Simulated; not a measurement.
## Band extrema and thermoelectric coefficients of TiO2

Aim: where do the bands of TiO2 have their extrema, how heavy are electrons and holes, and what Seebeck coefficient follows?

Main program and level: unnamed code; DFT PBEsol, scalar-relativistic, plane waves, PAW; PAW set soft_1.

Report form: the programs' logs are mostly left out.

### 1. Set-up

The cell holds 9 atoms: 3 Ti and 6 O. Cell: a = 2.968 Å, b = 4.708 Å, c = 7.241 Å, α = 88.1°, β = 78.2°, γ = 90.0°.

### 2. A first look on a coarse mesh

A coarse mesh with broad smearing shows cheaply whether there is a gap and how far the cell is from rest. The later settings follow from it.

The input, input.yaml:

```yaml
crystal:
  lattice:
    - [2.9682645463, 0.0, 0.0]
    - [0.0002080834, 4.7076067549, 0.0]
    - [1.4835696211, 0.242353462, 7.0834647979]
  atoms:
    - { symbol: Ti, position: [0.66170814, 0.52047436, 0.68449636] }
    - { symbol: Ti, position: [0.34464021, 0.48025965, 0.31695987] }
    - { symbol: Ti, position: [0.00337187, 0.00038881, 0.00070319] }
    - { symbol: O, position: [0.56802567, 0.81530006, 0.87282718] }
    - { symbol: O, position: [0.22940715, 0.70300728, 0.54951473] }
    - { symbol: O, position: [0.90649721, 0.69183699, 0.19517157] }
    - { symbol: O, position: [0.10123624, 0.30895342, 0.80624322] }
    - { symbol: O, position: [0.77792634, 0.29772875, 0.45187807] }
    - { symbol: O, position: [0.44003816, 0.18543769, 0.1285388] }
kpoints:
  mp_grid: { grid: [6, 4, 6] }
hamiltonian:
  xc: pbesol
  pseudopotentials: { kind: paw, paw: { folder: soft_1 }, xc_functional: pbe }
scf:
  occupations: { method: gaussian, width: 0.1 }
output:
  forces: true
  stress: true
  eigenvalues: true
basis:
  ecutwfc: 600.0
```

Started as:

```console
> dft run input.yaml --threads 4 --pin off --max-ram 16384MiB --backend cpu --events-out ev --progress --plain --runs-dir out
```

Elapsed: 13 s, on 4 threads of Arm Neoverse V2, shared host; peak memory 0.69 GiB.

A gap read on the k-mesh alone can miss the band edges.

This step gave:

```
free energy                         : -10799.2136 eV
pressure                            : -2.801 GPa
energy per atom                     : -1199.9126 eV
volume per atom                     : 11.00 Å³/atom
VBM k                               : 0, 0, 0.1667
CBM k                               : 0, 0, 0
gap on the ground-state mesh        : 2.240 eV
direct gap on the ground-state mesh : 2.285 eV
```

Force by atom:

```csv
atom,x (eV/Å),y (eV/Å),z (eV/Å),size
Ti1,0.001,-0.005,-0.180,0.180
Ti2,0.003,0.009,0.176,0.176
Ti3,-0.001,-0.002,0.002,0.003
O4,-0.004,0.049,0.025,0.055
O5,-0.004,-0.178,0.042,0.183
O6,0.000,-0.004,0.023,0.023
O7,-0.002,0.002,-0.024,0.024
O8,0.008,0.177,-0.041,0.182
O9,-0.001,-0.048,-0.024,0.054
```

The cell starts stretched (-2.8 GPa), and the mesh shows a gap of 2.24 eV.

### 3. Relaxing the structure

Gaps and masses hang on the geometry, which is therefore relaxed at this level first.

Edit input.yaml of step 2 so:

```diff
@@ -16,3 +16,3 @@
 kpoints:
-  mp_grid: { grid: [6, 4, 6] }
+  mp_grid: { grid: [8, 6, 8] }
 hamiltonian:
@@ -21,3 +21,3 @@
 scf:
-  occupations: { method: gaussian, width: 0.1 }
+  occupations: { method: gaussian, width: 0.02 }
 output:
@@ -26,3 +26,12 @@
   eigenvalues: true
+  write_density: true
+  write_potential: true
+  elf: true
+  volumetric_format: npy
 basis:
   ecutwfc: 600.0
+relax:
+  adjacent_minimum: "off"
+  f_tol: 0.005
+  max_steps: 80
+  cell: { stress_tol: 0.05 }
```

Run time: 4.8 min. Hardware: 4 threads; peak memory 1.3 GiB; 19 min of CPU time.

Step by step:

```csv
step,energy less that of the first step (eV),largest force component (eV/Å),pressure (GPa),volume (Å³)
1,0.0000,0.1797,-2.80,98.98
2,-0.0125,0.1244,-0.82,98.13
3,-0.0142,0.0414,0.08,97.88
4,-0.0143,0.0501,0.01,97.95
5,-0.0150,0.0229,0.01,97.99
6,-0.0151,0.0102,0.00,97.97
7,-0.0151,0.0011,0.00,97.97
8*,-0.0150,0.0011,0.00,97.97
```

Relaxation steps marked * repeat the geometry before them on a plane-wave basis chosen anew for their cell, so energy and pressure can jump there.

```csv
cell as run,before,after,change
a (Å),2.968,2.948,-0.7 %
b (Å),4.708,4.709,+0.0 %
c (Å),7.241,7.210,-0.4 %
α (°),88.08,88.73,+0.7 %
β (°),78.18,78.20,+0.0 %
volume (Å³/atom),11.00,10.89,-1.0 %
```

The atoms that moved most (Å, as changes of fractional coordinates times the final cell):

```csv
atom,dx,dy,dz,length
Ti2,0.003,0.029,0.003,0.029
Ti1,0.000,-0.029,-0.003,0.029
O7,-0.001,-0.023,-0.013,0.026
O6,0.000,0.023,0.013,0.026
O5,0.000,-0.008,0.018,0.019
O8,0.000,0.008,-0.017,0.019
O4,-0.001,-0.013,0.006,0.014
O9,-0.001,0.013,-0.005,0.014
```

This step gave:

* free energy: -10799.2294 eV
* pressure: 0.002455 GPa
* energy per atom: -1199.9144 eV
* volume per atom: 10.89 Å³/atom
* VBM k: 0, 0, 0.25
* gap on the ground-state mesh: 2.290 eV
* direct gap on the ground-state mesh: 2.335 eV

Electrostatic potential energy in the ac plane at fractional y = 0.300, with atoms of O within 0.2 Å of it. With pseudopotentials it is smooth inside the atoms' cores, unlike the true potential.

Values in eV, 24 rows by 15 columns, each cell a mean:
```
 11  11  11  12  13  13  13  13  13  13  13  13  12  12  11
  8   8  10  11  12  13  13  13  13  13  13  13  12  11  10
-15 -18 -14  -4   7  12  12  13  12  13  13  12  12   8  -5
-28 -30 -30 -25 -12   6  11  11  11  11  11  11  11  -1 -21
-30 -31 -31 -31 -24  -4  10   8   9   8   9   8  10  -1 -22
-22 -27 -29 -26 -20  -2   8   7   6   4   5   6   7   6  -7
  2  -6 -10  -8   0   7   8   6   3   0   0   2   5   7   8
 10  11  11  11  11  10   9   6   3   0  -1   0   3   6   9
 11  12  12  13  12  11  10   8   6   4   3   3   5   7   9
 11  12  13  13  13  12  12  11   9   8   7   7   7   9  10
 12  12  13  13  13  13  12  11  10   6   0  -3   0   6  10
  9  11  12  12  12  12  12  11   5 -14 -24 -27 -26 -20  -5
 -3  11  10  11   9  10  10  11   0 -21 -30 -31 -31 -30 -22
 -9   8   7   6   5   5   6   8   5 -14 -27 -30 -31 -30 -26
  0   7   4   1  -2  -2   0   3   6   3 -10 -20 -24 -22 -15
  8   6   3  -3  -8 -10  -8  -3   2   6   8   6   4   4   7
 10   8   4  -1  -6  -9  -8  -5   1   6   9  10  11  11  11
 11   9   7   4   0  -2  -2   0   3   7   9  11  12  12  12
 12  11  10   8   5   2   1   2   5   8  10  11  12  12  12
 12  12  11  10   4  -7 -12 -11  -2   7  11  12  12  12  13
 12  13  12  11   2 -12 -19 -19 -14   0  10  12  12  12  13
 12  12  12  12   8  -3 -12 -15 -11   1  10  12  12  12  12
 11  11  12  12  12  11   7   5   6  10  12  12  12  11  11
 10  11  11  12  13  13  13  13  13  13  13  13  12  11  11
```
Columns run along a (2.9 Å; values clipped at the 3rd and 97th percentile), rows up along c (7.2 Å). Atoms in or near the plane, at fractional coordinates: O at (0.10, 0.80), O at (0.78, 0.45).

ELF in the ac plane at fractional y = 0.300, with atoms of O within 0.2 Å of it. It is the smooth field of the valence electrons, not physical close to the nuclei.

Ten even steps from '0' (0.03) to '9' (0.82), each cell a mean:
```
332100011100012
887641000001357
999986310013799
867999620014899
744799840003799
987899730001489
999998510000137
567765200000002
012221000000000
100000013444432
420000257899987
862000479998899
984000379985479
983000148996579
962000014899999
630112111368998
200012110013454
000112211000000
012456665421000
025789999863100
025899999986200
014799999986300
001468999875200
000024566542000
```
Columns run along a (2.9 Å), rows up along c (7.2 Å). Atoms in or near the plane, at fractional coordinates: O at (0.10, 0.80), O at (0.78, 0.45).

Valence density in the ac plane at fractional y = 0.300, with atoms of O within 0.2 Å of it. It is the smooth field of the valence electrons, not physical close to the nuclei.

Values in e/Å³, 24 rows by 15 columns, each cell a mean:
```
0.2 0.2 0.2 0.2 0.1 0.1 0.1 0.1 0.1 0.1 0.1 0.1 0.1 0.2 0.2
0.6 0.7 0.6 0.4 0.2 0.2 0.1 0.1 0.1 0.1 0.1 0.1 0.2 0.3 0.5
2.2 2.6 2.2 1.4 0.7 0.4 0.2 0.1 0.1 0.1 0.1 0.2 0.4 0.8 1.4
4.7 6.1 5.7 3.8 1.8 0.8 0.4 0.2 0.1 0.1 0.1 0.2 0.5 1.2 2.6
5.4 7.7 7.9 5.8 3.1 1.3 0.6 0.3 0.2 0.1 0.2 0.3 0.5 1.2 2.7
3.1 4.7 5.2 4.2 2.5 1.2 0.6 0.3 0.2 0.2 0.2 0.2 0.4 0.7 1.5
1.0 1.5 1.8 1.6 1.1 0.7 0.4 0.3 0.3 0.3 0.3 0.3 0.3 0.4 0.6
0.3 0.4 0.5 0.5 0.4 0.3 0.2 0.2 0.2 0.3 0.3 0.3 0.2 0.2 0.3
0.1 0.1 0.2 0.2 0.1 0.1 0.1 0.2 0.2 0.2 0.3 0.3 0.2 0.2 0.1
0.1 0.1 0.1 0.1 0.1 0.1 0.1 0.2 0.3 0.4 0.4 0.5 0.4 0.3 0.2
0.2 0.1 0.1 0.1 0.1 0.1 0.1 0.3 0.5 0.8 1.1 1.3 1.1 0.8 0.4
0.7 0.3 0.2 0.1 0.1 0.1 0.2 0.4 0.9 1.9 3.3 4.4 4.1 2.7 1.4
1.2 0.5 0.3 0.1 0.1 0.1 0.2 0.5 1.1 2.6 5.1 7.3 7.5 5.5 2.9
1.6 0.7 0.4 0.2 0.2 0.2 0.3 0.4 0.9 1.9 4.0 6.3 7.1 5.8 3.4
1.1 0.6 0.4 0.3 0.3 0.3 0.3 0.4 0.5 1.0 1.8 2.9 3.5 3.1 2.1
0.5 0.4 0.3 0.4 0.5 0.6 0.5 0.4 0.4 0.4 0.5 0.7 0.9 0.9 0.7
0.2 0.2 0.2 0.4 0.5 0.6 0.6 0.5 0.3 0.2 0.2 0.3 0.3 0.3 0.3
0.1 0.1 0.2 0.3 0.5 0.6 0.6 0.5 0.3 0.2 0.2 0.1 0.1 0.1 0.1
0.1 0.1 0.2 0.4 0.6 0.9 1.0 0.8 0.6 0.4 0.2 0.1 0.1 0.1 0.1
0.1 0.1 0.3 0.5 0.9 1.5 1.8 1.7 1.2 0.7 0.4 0.2 0.1 0.1 0.1
0.1 0.1 0.3 0.5 1.0 1.8 2.5 2.6 1.9 1.1 0.6 0.3 0.2 0.1 0.1
0.1 0.1 0.2 0.4 0.7 1.3 1.9 2.1 1.7 1.1 0.6 0.3 0.2 0.1 0.1
0.1 0.1 0.1 0.2 0.3 0.5 0.8 0.9 0.8 0.6 0.4 0.2 0.1 0.1 0.1
0.1 0.1 0.1 0.1 0.2 0.2 0.3 0.3 0.3 0.3 0.2 0.2 0.1 0.1 0.1
```
Columns run along a (2.9 Å), rows up along c (7.2 Å). Atoms in or near the plane, at fractional coordinates: O at (0.10, 0.80), O at (0.78, 0.45).

### 4. Tighter thresholds

The runs that follow take small differences, which need a base closer to rest than an ordinary relaxation gives.

The input, input.yaml:

```yaml
crystal:
  lattice:
    - [2.9482112953, -6.07523e-05, 0.0001169537]
    - [0.0001103256, 4.7092333214, -0.0273201354]
    - [1.4738209347, 0.2012986277, 7.0553733323]
  atoms:
    - { symbol: Ti, position: [0.6619835489, 0.5144316687, 0.6840423275] }
    - { symbol: Ti, position: [0.3453256224, 0.4863214732, 0.3173658685] }
    - { symbol: Ti, position: [0.0034978234, 0.0003762521, 0.0007039941] }
    - { symbol: O, position: [0.5672047511, 0.8125992076, 0.8736329136] }
    - { symbol: O, position: [0.2280275242, 0.7012135654, 0.5519928497] }
    - { symbol: O, position: [0.9054974993, 0.6965590964, 0.1970677866] }
    - { symbol: O, position: [0.1018610909, 0.304193605, 0.8043390583] }
    - { symbol: O, position: [0.7793195017, 0.2995391688, 0.4494141679] }
    - { symbol: O, position: [0.4401336281, 0.1881529729, 0.1277740237] }
kpoints:
  mp_grid: { grid: [8, 6, 8] }
hamiltonian:
  xc: pbesol
  pseudopotentials: { kind: paw, paw: { folder: soft_1 }, xc_functional: pbe }
scf:
  occupations: { method: fixed }
output:
  forces: true
  stress: true
  eigenvalues: true
basis:
  ecutwfc: 600.0
relax:
  adjacent_minimum: "off"
  f_tol: 0.001
  max_steps: 60
  cell: { stress_tol: 0.01 }
```

Elapsed: 63 s, on 4 threads; peak memory 0.9 GiB.

Little changed from the start: no atom moved by 0.005 Å and no cell edge by 0.1 %.

Numbers from this step:

```yaml
pressure: 6.71e-4 GPa
```

### 5. Bands over the whole zone

A mesh of 8×6×8 points at fixed density shows where the extrema lie and feeds the interpolation.

The input, input.yaml:

```yaml
crystal:
  lattice:
    - [2.9481977401, -6.45597e-05, 0.0001189384]
    - [0.0001042313, 4.7094230264, -0.0273718503]
    - [1.4738186496, 0.2012269036, 7.0552963657]
  atoms:
    - { symbol: Ti, position: [0.6619817146, 0.5144095521, 0.6840493625] }
    - { symbol: Ti, position: [0.3453274116, 0.4863431168, 0.3173579686] }
    - { symbol: Ti, position: [0.0034996985, 0.0003763345, 0.0007036655] }
    - { symbol: O, position: [0.5672015635, 0.8125810858, 0.8736399511] }
    - { symbol: O, position: [0.2280210762, 0.7011938465, 0.5520071829] }
    - { symbol: O, position: [0.9054883545, 0.696602257, 0.1970840396] }
    - { symbol: O, position: [0.1018687286, 0.3041504119, 0.8043232915] }
    - { symbol: O, position: [0.7793245935, 0.2995588225, 0.4494001482] }
    - { symbol: O, position: [0.440137849, 0.1881715831, 0.12776738] }
kpoints:
  mp_grid: { grid: [8, 6, 8] }
  band_path:
    path:
      - [[0.0, 0.0, 0.0], [-0.5218208, 0.0, -0.2609104]]
      - [[-0.4781792, 0.0, -0.7390896], [0.0, 0.0, -0.5], [0.0, 0.0, 0.0], [0.0, -0.5, -0.5], [-0.47966419, -0.5, -0.7398321]]
      - [[-0.52033581, -0.5, -0.2601679], [0.0, -0.5, 0.0], [0.0, 0.0, 0.0]]
      - [[-0.5, -0.5, -0.5], [0.0, 0.0, 0.0], [-0.5, 0.0, -0.5]]
    npoints: 8
hamiltonian:
  xc: pbesol
  pseudopotentials: { kind: paw, paw: { folder: soft_1 }, xc_functional: pbe }
scf:
  occupations: { method: gaussian, width: 0.01 }
  n_extra_bands: 15
output:
  eigenvalues: true
  boltztrap: { nscf_kmesh: [8, 6, 8] }
basis:
  ecutwfc: 600.0
checkpoint:
  read: start.run
  write: ck
  compress: false
  write_wavefunctions: false
  write_every: 100000
```

Elapsed: 34 s, on 4 threads; peak memory 0.92 GiB; 2.3 min of CPU time.

The electronic bands at the labelled points (eV, zero at the Fermi level of the run; v1 is the highest filled band, c1 the lowest empty one):

```csv
point,v4,v3,v2,v1,c1,c2,c3,c4
Γ,-1.56,-1.51,-1.41,-1.20,1.15,1.57,1.68,1.81
halfway,-2.60,-2.11,-1.64,-1.60,1.56,1.63,1.91,2.12
C,-2.68,-2.58,-2.25,-2.13,1.49,1.50,2.12,2.31
jump to C2,-2.68,-2.58,-2.25,-2.13,1.49,1.50,2.12,2.31
halfway,-2.39,-2.04,-1.86,-1.54,1.27,1.95,2.00,2.10
Y2,-2.03,-2.02,-1.43,-1.31,1.31,1.53,1.70,1.87
halfway,-1.77,-1.74,-1.65,-1.15,1.24,1.65,1.68,1.74
Γ,-1.56,-1.51,-1.41,-1.20,1.15,1.57,1.68,1.81
halfway,-2.19,-1.82,-1.79,-1.35,1.29,1.45,1.73,1.78
M2,-2.05,-1.87,-1.83,-1.37,1.21,1.45,1.58,1.75
halfway,-2.64,-2.08,-2.06,-1.65,1.69,1.77,1.94,2.03
D,-2.47,-1.90,-1.85,-1.67,1.30,1.44,1.94,2.32
jump to D2,-2.47,-1.90,-1.85,-1.67,1.30,1.44,1.94,2.32
halfway,-2.41,-2.27,-1.98,-1.89,1.79,1.84,1.97,2.15
A,-2.24,-2.05,-2.02,-1.92,1.25,1.56,1.66,1.89
halfway,-1.99,-1.75,-1.74,-1.49,1.22,1.59,1.68,1.77
Γ,-1.56,-1.51,-1.41,-1.20,1.15,1.57,1.68,1.81
jump to L2,-2.46,-1.90,-1.81,-1.72,1.29,1.46,1.91,2.34
halfway,-2.52,-2.15,-1.79,-1.62,1.64,1.81,1.96,2.06
Γ,-1.56,-1.51,-1.41,-1.20,1.15,1.57,1.68,1.81
halfway,-2.48,-2.10,-1.64,-1.56,1.51,1.71,1.89,2.07
V2,-2.75,-2.45,-2.35,-2.16,1.45,1.51,2.15,2.32
```

On this path the gap is indirect, 2.29 eV, with the valence top between Y2 and Γ and the conduction bottom at Γ. The least direct gap is 2.33 eV.

### 6. Search between mesh points

An extremum need not lie on a mesh point. Small steps around each candidate give slope and curvature, and a Newton step moves towards the true extremum.

input.yaml, the sections that differ from step 5:

```yaml
kpoints:
  mp_grid: { grid: [8, 6, 8] }
output:
  eigenvalues: true
  eigenstates:
    kpoints:
      - [0.25, 0.0, -0.375]
      - [0.276113216, 9.23e-07, -0.361945874]
      - [0.249999428, 0.041713003, -0.373217663]
      - [0.250001053, -0.000242442, -0.312508779]
      - [0.268464428, 0.0294962, -0.364509036]
      - [0.268465236, -0.029494894, -0.367029641]
      - [0.268465577, -0.00017078, -0.321581373]
      - [0.268464087, 0.000172085, -0.409957305]
      [... 30 more points cut here ...]
# crystal, hamiltonian, scf, basis, checkpoint: as in step 5
```

Wall time 19 s (4 threads); peak memory 0.92 GiB; 74 s of CPU time.

### 7. Locating the extrema

input.yaml, the sections that differ from step 6:

```yaml
output:
  eigenvalues: true
  eigenstates:
    kpoints:
      - [0.284088004, 0.0, -0.357955998]
      - [0.292792409, 3.08e-07, -0.353604623]
      - [0.284087813, 0.013904334, -0.357361886]
      - [0.284088355, -8.0814e-05, -0.337125591]
      - [0.290242813, 0.009832067, -0.35445901]
      - [0.290243082, -0.009831631, -0.355299212]
      - [0.290243196, -5.6927e-05, -0.340149789]
      - [0.290242699, 5.7362e-05, -0.369608433]
      [... 30 more points cut here ...]
# crystal, kpoints, hamiltonian, scf, basis, checkpoint: as in step 6
```

Elapsed: 19 s, on 4 threads; peak memory 0.92 GiB.

### 8. Effective masses

Central differences along 13 directions give the curvature at each extremum. Two step lengths are used, which the caption names.

input.yaml, the sections that differ from step 7:

```yaml
output:
  eigenvalues: true
  eigenstates:
    kpoints:
      - [0.0, 0.0, 0.0]
      - [0.003753762, 1.33e-07, 0.001876524]
      - [-8.2e-08, 0.005996224, 0.00025621]
      - [1.51e-07, -3.4851e-05, 0.008983082]
      - [0.002654252, 0.004240064, 0.001508071]
      - [0.002654369, -0.004239877, 0.001145735]
      - [0.002654418, -2.4549e-05, 0.007678901]
      - [0.002654203, 2.4737e-05, -0.005025095]
      [... 204 more points cut here ...]
# crystal, kpoints, hamiltonian, scf, basis, checkpoint: as in step 7
```

Run time: 44 s. Hardware: 4 threads; peak memory 1.1 GiB; 2.9 min of CPU time.

Numbers from this step:

| Property | Result |
| --- | --- |
| gap | 2.272 eV |
| least direct gap at the extrema | 2.348 eV |

Principal masses from central differences at 0.008 and 0.03 1/Å; none where several bands meet, where no mass tensor could be fitted or where the gap at the point is too small for a parabola. Band extrema:

```csv
band,point,k1,k2,k3,valleys in the zone,degeneracy,E - E_VBM (eV),direct gap there (eV),m1 (m_e),m2 (m_e),m3 (m_e),DOS mass of one valley (m_e),conductivity mass (m_e),non-parabolicity (1/eV)
conduction,Γ,0,0,0,1,1,2.272,2.348,0.783,1.43,4.14,1.67,1.35,-
conduction,M_2,0,-0.5,-0.5,1,1,2.336,2.584,0.834,1.61,3.86,1.73,1.44,-
conduction,"(0.28,0,-0.36)",0.2808,0,-0.3596,2,1,2.377,2.893,1.28,1.57,14.6,3.08,2.02,-
valence,"(0,0.05,0.24)",0,0.0493,0.2418,2,1,0,2.372,0.732,1.71,2.2,1.4,1.25,-
```

Cartesian directions of the cell. Directional masses, by row:

```csv
band,point,branch from the edge,offset from the edge (eV),m along 100 (m_e),m along 010 (m_e),m along 001 (m_e),m along 110 (m_e),m along 101 (m_e),m along 011 (m_e),m along 111 (m_e)
conduction,Γ,1,0,0.784,3.82,1.47,1.3,1.02,1.78,1.25
conduction,M_2,1,0,0.835,3.14,1.78,1.32,1.14,1.74,1.28
conduction,"(0.28,0,-0.36)",1,0,1.57,9.37,1.34,2.69,1.45,3.77,2.57
valence,"(0,0.05,0.24)",1,0,2.2,1.05,1,1.42,1.38,1.7,1.84
```

The refined gap is 2.272 eV, 18 meV under the value on the ground-state mesh, which misses an extremum.

[end of part 1 of 2]

[Launcher and loader lines and one remark on files are left out of these logs.]

[Logs are printed without paths, hosts, clocks, repeated set-up lines and the standing remarks that a program may print on its own settings, such as how far it seeks lower states.]

[Hosts, paths, dates, database ids (printed as entryN), source tags and the programs' standing remarks are cut or masked in the printed files.]
